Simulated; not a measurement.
# Monolayer T-TaS2: surface electronic structure

Aim: the bands that angle-resolved photoemission would see on monolayer T-TaS2, and the vacuum level. The plain 1×1 cell leaves out the charge-density wave that the real sheet forms.

Program: an electronic-structure code. Level of theory: DFT, PBEsol, plane-wave PAW, default files, scalar-relativistic, in the first sound run; inputs show where later runs differ. Results are calculated unless marked as measured.

**1. Starting point**

The cell holds 3 atoms: 2 S and 1 Ta. Its edges and angles: a = 3.360 Å, b = 3.360 Å, c = 18.047 Å, α = 90.0°, β = 90.0°, γ = 120.0°. It derives from TaS2. How the cell was made: sheets cut from a layered crystal; 1 sheet. Regions: L1, 1 atom (1 S); L2, 1 atom (1 Ta); L3, 1 atom (1 S). Vacuum lies along c.

**2. Relaxation**

The cut or typed positions aren't at rest, and spectra shift with geometry, so the relaxation comes first. A dispersion term is on.

The input, input.yaml:

```yaml
crystal:
  lattice:
    - [3.35982454, 0.0, 0.0]
    - [-1.67991227, 2.909693404, 0.0]
    - [0.0, 0.0, 18.0472455731]
  atoms:
    - { symbol: S, position: [0.666666667, 0.333333333, 0.584424118] }
    - { symbol: Ta, position: [0.0, 0.0, 0.499955122], spin: -0.6 }
    - { symbol: S, position: [0.333333333, 0.666666667, 0.415575882] }
magnetization:
  spin_polarized: true
kpoints:
  mp_grid: { grid: [12, 12, 1] }
scf:
  occupations: { method: fermi_dirac, width: 0.05 }
  n_extra_bands: 8
hamiltonian:
  xc: pbesol
  pseudopotentials: { kind: paw }
  dispersion: d3bj
output:
  forces: true
  write_potential: true
  volumetric_format: []
relax:
  f_tol: 0.03
  max_steps: 45
```

Run with:

```sh
$ dft run input.yaml --threads 2 --pin off --max-ram 4096MiB --backend cpu --events-out ev --progress --plain --runs-dir out
```

Numbers of over 12 decimals in the logs are rounded to 6 here.

The log of the run:

```text
scf.n_extra_bands = 8 over 13 filled bands (N_el = 25.0): the run solves 21 bands
Engine: dft, x86_64-unknown-linux-gnu
Pseudopotentials: kind: paw
Pseudopotential: S, paw, valence charge 6, recommended cutoff 420 eV (normal), S.paw
Pseudopotential: Ta, paw, valence charge 13, recommended cutoff 420 eV (normal), Ta.paw
Functional definition: PBEsol
  exchange = pbesol_x
  correlation = pbesol_c
Crystal: 3 atoms, lattice volume = 176.431 Å³
Basis set: ecut = 420 eV, 3517 PW (Γ), exchange–correlation on 48×48×250 points (8 copies of the dense FFT grid, shifted against one another)
Bands: 21, of which v1, the nominal top of the filled ones, is band 13 counted from 1 (12 counted from 0)
Symmetry: 6 space group operations
Space group: P3m1 (ITA 156), of the structure as read, at distance tolerance 5.6e-5 Å
Magnetic group: BNS 156.49 (UNI 1279), of the structure as read, at distance tolerance 5.6e-5 Å
k-points: 19 of 144 (time reversal used)
Non-local potential: S, projectors of the file, l = 0: 2, l = 1: 2, l = 2: 2
Non-local potential: Ta, projectors of the file, l = 0: 3, l = 1: 2, l = 2: 2, l = 3: 1
PAW form: soft (Blöchl's): semilocal exchange-correlation on the pseudo side does not see the compensation charge
PAW frozen core: S, regenerated for the run's functional, and the local potential with it (the file was generated under x = pbe(κ = 0.804, μ = 0.219515), c = pbe(β = 0.066725))
PAW frozen core: Ta, regenerated for the run's functional, and the local potential with it (the file was generated under x = pbe(κ = 0.804, μ = 0.219515), c = pbe(β = 0.066725))
PAW one-centre angular grid: S, 110 points (default); XC on 64 Gauss nodes
PAW one-centre angular grid: Ta, 590 points (default); XC on 64 Gauss nodes
Initial density: superposition of atomic densities (neutral atoms: chi_scale 0, normalization atom)
Starting moments: Σ|m| = 0.6 μB on 1 of 3 sites
Initial wavefunctions: pseudopotential atomic-orbital guess
Functional: x = pbesol(κ = 0.804, μ = 0.123457), c = pbesol(β = 0.046)
SCF iter   1: F=—  HF=-11580.791763 eV  |F-HF|=—  |Δ(HF+E_count)|=         —  Δρ=1.48e-2 (↑1.29e-2 ↓1.48e-2)  dr2=1.64e0  dr2_m=1.74e-2  M=-0.242 μB ∫|m|=0.314 μB  β_m=0.30  ethr=3.10e-3  ⟨swp⟩=8.9  Hψ=5462  notcnv=0  defer=5
Mixer restart at iter 1: flushing history
preconditioner: auto → LDOS  [metal: Δε(μ)=0.029 eV  Ē_g=11.092 eV  σ=0.050 eV  W_gap=0.14  n_scr=10 (ndim 8)  ℏωp=11.5 eV  f_vac=0.624  D(μ)=1.42/eV (n_scr^D=6)]
spin=Collinear: LDOS preconditioning applied to the charge; magnetization (m = ρ↑ − ρ↓) channel mixes plain (no charge-response kernel on spin).
SCF iter   2: F=—  HF=-11580.368067 eV  |F-HF|=—  |Δ(HF+E_count)|=   4.24e-1  Δρ=9.91e-3 (↑8.18e-3 ↓9.91e-3)  dr2=6.09e-1  dr2_m=1.02e-2  M=-0.214 μB ∫|m|=0.285 μB  β_m=0.49  ethr=3.10e-3  ⟨swp⟩=2.5  Hψ=1525  notcnv=0  defer=91
SCF iter   3: F=—  HF=-11580.186197 eV  |F-HF|=—  |Δ(HF+E_count)|=   1.82e-1  Δρ=3.20e-3 (↑2.51e-3 ↓3.20e-3)  dr2=3.44e-2  dr2_m=2.28e-3  M=-0.150 μB ∫|m|=0.208 μB  β_m=0.65  ethr=2.44e-3  ⟨swp⟩=2.2  Hψ=1282  notcnv=0  defer=91
SCF iter   4: F=—  HF=-11580.197249 eV  |F-HF|=—  |Δ(HF+E_count)|=         —  Δρ=1.35e-3 (↑1.15e-3 ↓1.35e-3)  dr2=4.40e-4  dr2_m=2.39e-3  M=-0.047 μB ∫|m|=0.074 μB  β_m=0.65  ethr=1.38e-4  ⟨swp⟩=2.8  Hψ=1521  notcnv=0  defer=90
SCF iter   5: F=—  HF=-11580.197899 eV  |F-HF|=—  |Δ(HF+E_count)|=   6.50e-4  Δρ=6.57e-4 (↑6.57e-4 ↓6.48e-4)  dr2=2.97e-5  dr2_m=6.75e-4  M=-0.028 μB ∫|m|=0.044 μB  β_m=0.82  ethr=1.76e-6  ⟨swp⟩=2.4  Hψ=1495  notcnv=0  defer=90
SCF iter   6: F=—  HF=-11580.198224 eV  |F-HF|=—  |Δ(HF+E_count)|=   3.26e-4  Δρ=1.14e-4 (↑1.14e-4 ↓9.97e-5)  dr2=5.36e-6  dr2_m=1.79e-5  M=-0.006 μB ∫|m|=0.009 μB  β_m=0.91  ethr=1.19e-7  ⟨swp⟩=3.1  Hψ=1701  notcnv=0  defer=90
SCF iter   7: F=—  HF=-11580.198245 eV  |F-HF|=—  |Δ(HF+E_count)|=   2.06e-5  Δρ=1.92e-5 (↑1.33e-5 ↓1.92e-5)  dr2=1.83e-6  dr2_m=3.13e-7  M=-0.001 μB ∫|m|=0.001 μB  β_m=0.85  ethr=2.14e-8  ⟨swp⟩=3.1  Hψ=1610  notcnv=0  defer=90
SCF iter   8: F=—  HF=-11580.198245 eV  |F-HF|=—  |Δ(HF+E_count)|=   1.60e-7  Δρ=2.56e-6 (↑2.47e-6 ↓2.56e-6)  dr2=9.14e-9  dr2_m=8.04e-9  M=-0.000 μB ∫|m|=0.000 μB  β_m=0.92  ethr=7.33e-9  ⟨swp⟩=2.4  Hψ=1133  notcnv=0  defer=90
SCF iter   9: F=-11580.198245 eV  HF=-11580.198245 eV  |F-HF|=8.20e-10  |Δ(HF+E_count)|=   6.10e-8  Δρ=7.13e-7 (↑6.79e-7 ↓7.13e-7)  dr2=3.45e-9  dr2_m=4.13e-10  M=-0.000 μB ∫|m|=0.000 μB  ethr=3.66e-11  ⟨swp⟩=6.8  Hψ=4928  notcnv=0
WARN: the starting moments were not kept: the SCF closed with an absolute magnetisation of 3.2e-5 μB, where they sum to 0.6 μB in size (1 site). That is at most 0.1 of that sum. Measured as dr2_m measures the in/out step, that magnetisation stands 1.3e-10 eV from none, at or under the dr2_threshold of 2.3e-5 eV: it is no larger than a step whose dr2_m would equal this threshold. The system may hold no moment; this SC [...]
SCF 1 converged in 9 iterations: F = -11580.198245 eV  dr2 = 3.45e-9
  greatest PAW one-centre occupation: 1.000 electrons in one spin orbital (limit 2), on the Ta atom at site 1 (counted from 0), in its partial waves of l = 0
relax step   1: F+E_penalty+E_count = -11580.19824520 eV  Δ(F+E_penalty+E_count) = +0.000e0 eV  max|allowed force component| = 1.419e-1 eV/Å  Δτ_max = 0.0000 Å  (9 SCF iters, dr2 threshold 2.25e-5 eV, accepted)
Initial density: handed on by an earlier stage of this run
Starting moments: Σ|m| = 0.6 μB on 1 of 3 sites; this step starts from the density that it was given
Initial wavefunctions: those handed on with the density
iter 1 solved again at ethr=1.10e-6 eV; its pass at ethr=3.10e-3 eV (dr2=2.76e-4 eV) is discarded
SCF iter   1: F=—  HF=-11580.198462 eV  |F-HF|=—  |Δ(HF+E_count)|=         —  Δρ=2.00e-4 (↑1.99e-4 ↓2.00e-4)  dr2=3.37e-4  dr2_m=1.36e-7  M=-0.000 μB ∫|m|=0.000 μB  β_m=0.65  ethr=1.10e-6  ⟨swp⟩=3.1  Hψ=3277  notcnv=0  defer=86
preconditioner: auto → LDOS  [metal: Δε(μ)=0.045 eV  Ē_g=10.611 eV  σ=0.050 eV  W_gap=0.21  n_scr=10 (ndim 8)  ℏωp=11.5 eV  f_vac=0.638  D(μ)=1.64/eV (n_scr^D=6)]
spin=Collinear: LDOS preconditioning applied to the charge; magnetization (m = ρ↑ − ρ↓) channel mixes plain (no charge-response kernel on spin).
SCF iter   2: F=—  HF=-11580.198773 eV  |F-HF|=—  |Δ(HF+E_count)|=   3.11e-4  Δρ=8.84e-5 (↑8.84e-5 ↓8.84e-5)  dr2=6.26e-5  dr2_m=2.30e-8  M=-0.000 μB ∫|m|=0.000 μB  β_m=0.43  ethr=1.10e-6  ⟨swp⟩=2.9  Hψ=1558  notcnv=0  defer=86
SCF iter   3: F=—  HF=-11580.198790 eV  |F-HF|=—  |Δ(HF+E_count)|=   1.69e-5  Δρ=6.02e-5 (↑6.01e-5 ↓6.02e-5)  dr2=2.00e-5  dr2_m=1.28e-8  M=-0.000 μB ∫|m|=0.000 μB  β_m=0.60  ethr=2.51e-7  ⟨swp⟩=1.1  Hψ=822  notcnv=0  defer=86
SCF iter   4: F=—  HF=-11580.198809 eV  |F-HF|=—  |Δ(HF+E_count)|=   1.87e-5  Δρ=1.63e-5 (↑1.63e-5 ↓1.63e-5)  dr2=9.45e-7  dr2_m=4.47e-10  M=-0.000 μB ∫|m|=0.000 μB  β_m=0.72  ethr=8.00e-8  ⟨swp⟩=2.1  Hψ=1128  notcnv=0  defer=86
SCF iter   5: F=-11580.198811 eV  HF=-11580.198811 eV  |F-HF|=5.17e-8  |Δ(HF+E_count)|=   2.32e-6  Δρ=4.86e-6 (↑4.84e-6 ↓4.86e-6)  dr2=2.79e-7  dr2_m=4.04e-12  M=-0.000 μB ∫|m|=0.000 μB  ethr=3.78e-9  ⟨swp⟩=9.1  Hψ=5399  notcnv=0
the starting moments were not kept: the SCF closed with an absolute magnetisation of 3.3e-6 μB, where they sum to 0.6 μB in size (1 site). That is at most 0.1 of that sum. Measured as dr2_m measures the in/out step, that magnetisation stands 1.4e-12 eV from none, at or under the dr2_threshold of 1.3e-6 eV: it is no larger than a step whose dr2_m would equal this threshold.
SCF 2 converged in 5 iterations: F = -11580.198811 eV  dr2 = 2.79e-7
relax step   2: F+E_penalty+E_count = -11580.19881119 eV  Δ(F+E_penalty+E_count) = -5.660e-4 eV  max|allowed force component| = 9.782e-2 eV/Å  Δτ_max = 0.0148 Å  (5 SCF iters, dr2 threshold 1.26e-6 eV, accepted)
SCF iter   1: F=—  HF=-11580.199411 eV  |F-HF|=—  |Δ(HF+E_count)|=         —  Δρ=8.19e-5 (↑8.19e-5 ↓8.19e-5)  dr2=5.65e-5  dr2_m=1.07e-8  M=-0.000 μB ∫|m|=0.000 μB  β_m=0.65  ethr=2.27e-6  ⟨swp⟩=3.8  Hψ=2427  notcnv=0  defer=86
preconditioner: auto → LDOS  [metal: Δε(μ)=0.054 eV  Ē_g=10.580 eV  σ=0.050 eV  W_gap=0.25  n_scr=10 (ndim 8)  ℏωp=11.5 eV  f_vac=0.637  D(μ)=1.63/eV (n_scr^D=6)]
spin=Collinear: LDOS preconditioning applied to the charge; magnetization (m = ρ↑ − ρ↓) channel mixes plain (no charge-response kernel on spin).
SCF iter   2: F=—  HF=-11580.199365 eV  |F-HF|=—  |Δ(HF+E_count)|=   4.63e-5  Δρ=3.60e-5 (↑3.59e-5 ↓3.60e-5)  dr2=1.06e-5  dr2_m=1.80e-9  M=-0.000 μB ∫|m|=0.000 μB  β_m=0.43  ethr=2.26e-7  ⟨swp⟩=2.3  Hψ=1534  notcnv=0  defer=82
SCF iter   3: F=—  HF=-11580.199369 eV  |F-HF|=—  |Δ(HF+E_count)|=   3.87e-6  Δρ=2.45e-5 (↑2.45e-5 ↓2.45e-5)  dr2=3.22e-6  dr2_m=1.01e-9  M=-0.000 μB ∫|m|=0.000 μB  β_m=0.60  ethr=4.22e-8  ⟨swp⟩=1.7  Hψ=981  notcnv=0  defer=82
SCF iter   4: F=—  HF=-11580.199373 eV  |F-HF|=—  |Δ(HF+E_count)|=   3.90e-6  Δρ=6.99e-6 (↑6.98e-6 ↓6.99e-6)  dr2=1.94e-7  dr2_m=3.44e-11  M=-0.000 μB ∫|m|=0.000 μB  β_m=0.73  ethr=1.29e-8  ⟨swp⟩=2.8  Hψ=1138  notcnv=0  defer=82
SCF iter   5: F=-11580.199373 eV  HF=-11580.199373 eV  |F-HF|=3.04e-8  |Δ(HF+E_count)|=   6.92e-7  Δρ=1.28e-6 (↑1.28e-6 ↓1.27e-6)  dr2=1.07e-8  dr2_m=3.65e-13  M=-0.000 μB ∫|m|=0.000 μB  ethr=4.00e-10  ⟨swp⟩=7.9  Hψ=5033  notcnv=0
the starting moments were not kept: the SCF closed with an absolute magnetisation of 6.5e-7 μB, where they sum to 0.6 μB in size (1 site). That is at most 0.1 of that sum. Measured as dr2_m measures the in/out step, that magnetisation stands 5.1e-14 eV from none, at or under the dr2_threshold of 1.0e-7 eV: it is no larger than a step whose dr2_m would equal this threshold.
SCF 3 converged in 5 iterations: F = -11580.199373 eV  dr2 = 1.07e-8
relax step   3: F+E_penalty+E_count = -11580.19937327 eV  Δ(F+E_penalty+E_count) = -5.621e-4 eV  max|allowed force component| = 9.975e-4 eV/Å  Δτ_max = 0.0060 Å  (5 SCF iters, accepted)
NSCF: frozen V_eff on 19 k-points
the band table was solved once a step of the walk had ended and its energy, with any forces and stress, was formed, with the checks that follow a solve (7178 applications of the Hamiltonian). They found nothing against the state; the energy, forces and stress were not computed again (output.eigenvalues in the input reference)
WARN: The input density's exchange-correlation potential varies sharply where the density is thin. Do not read a vacuum level from v_tot or v_xc, or from such a field of the output density. On a cell that repeats whose density bears no net charge and no dipole along the vacuum's axis use v_es (v_loc + v_h of the components); under efield.dipole_correction with no amplitude use v_es + v_field, which holds any external [...]
SCF converged after 5 iterations
Magnetization: -0.0000 μB (12.5000 up, 12.5000 down)
Absolute magnetization: 0.0000 μB (∫|ρ↑−ρ↓|, with the PAW one-centre terms)
Spin contamination: 0.0000 ħ² per cell (⟨S²⟩ above its minimum at these occupations)
Per-site moments (μB) at R_I (Å): [(-1.7790731084978022e-8, 1.015329), (-2.4041161107460496e-7, 1.015313), (6.947534080942328e-8, 1.015313)]
Free energy (F): -11580.199373 eV
Harris-Foulkes:  -11580.199373 eV  (|F-HF|=3.04e-8)
Internal energy: -11580.186207 eV  (E = F + TS)
E sigma→0 (E₀):  -11580.192790 eV
Entropy (-TS):   -0.013166 eV (-4.389 meV/atom)
Fermi energy:    0.001910 eV
--- Per-component energies (eV) ---
  E_band       = -451.111809
  E_kinetic    = 579.606878
  E_local      = -11383.552880  (includes V_loc(G=0)·N_el)
  E_nonlocal   = 74.166829
  E_hartree    = 5391.264961
  E_xc         = -409.373794
  E_vxc        = -378.662726  (∫ρ·V_xc dr)
  E_paw        = -9440.846991  (= ΣΔE_a)
  E_vpaw       = -125.195540  (= ΣTr[D̂ρ^β])
  E_aug_tail   = 0.000136  (compensation charges beyond the density's cutoff)
  E_ewald      = 3608.895558
  E_disp       = -0.684450  (pairwise vdW)
  E_core_change = 0.337545  (= ΣΔE_core)
  E_smearing   = -0.013166  (= −TS)
  E_closure    = -0.000000  (closes the sum)
  Σ components = -11580.199373   (vs F -11580.199373, Δ=0.00e0)
--- Forces (eV/Å), atoms counted from 1 ---
  atom   1  S     -0.00000000     0.00000000     0.00025267
  atom   2  Ta     0.00000000    -0.00000000     0.00074485
  atom   3  S      0.00000000     0.00000000    -0.00099745
  max |Σ_I F_I| component: 7.33e-8 eV/Å
--- Band table (eV; the first three rows and the last of 38) ---
  k-point 0 ↑: bands = [... 9 lower, -2.6278, -0.7620, -0.7620, 0.0514, 0.0514, 0.4218, 4.0635, 4.0635, ... 4 higher]
  k-point 1 ↑: bands = [... 9 lower, -2.3551, -1.5864, -1.1900, 0.1177, 0.5095, 0.7237, 3.6914, 4.0237, ... 4 higher]
  k-point 2 ↑: bands = [... 9 lower, -2.9184, -2.0379, -1.7297, -0.1399, 1.1310, 1.2129, 3.3111, 4.0068, ... 4 higher]
  k-point 18 ↓: bands = [... 9 lower, -3.6237, -3.6237, -3.4686, 1.2988, 1.6488, 1.6488, 4.3836, 4.3837, ... 4 higher]
--- Relaxed structure (3 steps of the walk, 3 accepted, 0 SCFs on fresh bases) ---
  F+E_penalty+E_count = -11580.19937327 eV   max|allowed force component| = 9.975e-4 eV/Å
  atoms:
    - { symbol: S, position: [0.666667, 0.333333, 0.583939] }
    - { symbol: Ta, position: [0, 0, 0.499984] }
    - { symbol: S, position: [0.333333, 0.666667, 0.416032] }
```

Wall time 7.5 s (2 threads of AMD EPYC 9R45, shared host); peak memory 0.55 GiB; 14 s of CPU time.

Relaxation path:

```tsv
step	energy less that of the first step (eV)	largest force component (eV/Å)
1	0.0000	0.1419
2	-0.0006	0.0978
3	-0.0011	0.0010
```

The run keeps the 6 symmetry operations that it works with, so distortions that break them were not tested.

The relaxed structure:

```cif
data_structure
_symmetry_space_group_name_H-M 'P 1'
_symmetry_Int_Tables_number 1
_cell_length_a 3.3598
_cell_length_b 3.3598
_cell_length_c 18.0472
_cell_angle_alpha 90.000
_cell_angle_beta 90.000
_cell_angle_gamma 120.000
_cell_volume 176.43
loop_
_atom_site_label
_atom_site_type_symbol
_atom_site_fract_x
_atom_site_fract_y
_atom_site_fract_z
_atom_site_occupancy
S1 S 0.66667 0.33333 0.58394 1
Ta2 Ta 0.00000 0.00000 0.49998 1
S3 S 0.33333 0.66667 0.41603 1
```

Numbers from this step:

```yaml
free_energy: -11580.1994 eV
energy_at_zero_smearing: -11580.1928 eV
smearing_term_ts: 0.01317 eV
fermi_energy: 0.001910 eV
symmetry_operations: 6
work_function_upper_face: 5.070 eV
work_function_lower_face: 5.070 eV
```

The relaxation ends 0.4 meV an atom lower, with a largest force component of 1.0e-3 eV/Å. The starting moments have collapsed: the run ends non-magnetic.

(Part 1 of 3 ends here.)

[Logs are printed without paths, hosts, clocks, repeated set-up lines and the standing remarks that a program may print on its own settings, such as how far it seeks lower states.]

[Hosts, paths, dates, database ids (printed as entryN), source tags and the programs' standing remarks are cut or masked in the printed files.]

[Maps of the electrostatic potential energy from the program leave out the sawtooth potential of an applied field or a dipole correction, so their vacuum need not be flat; work functions include it.]
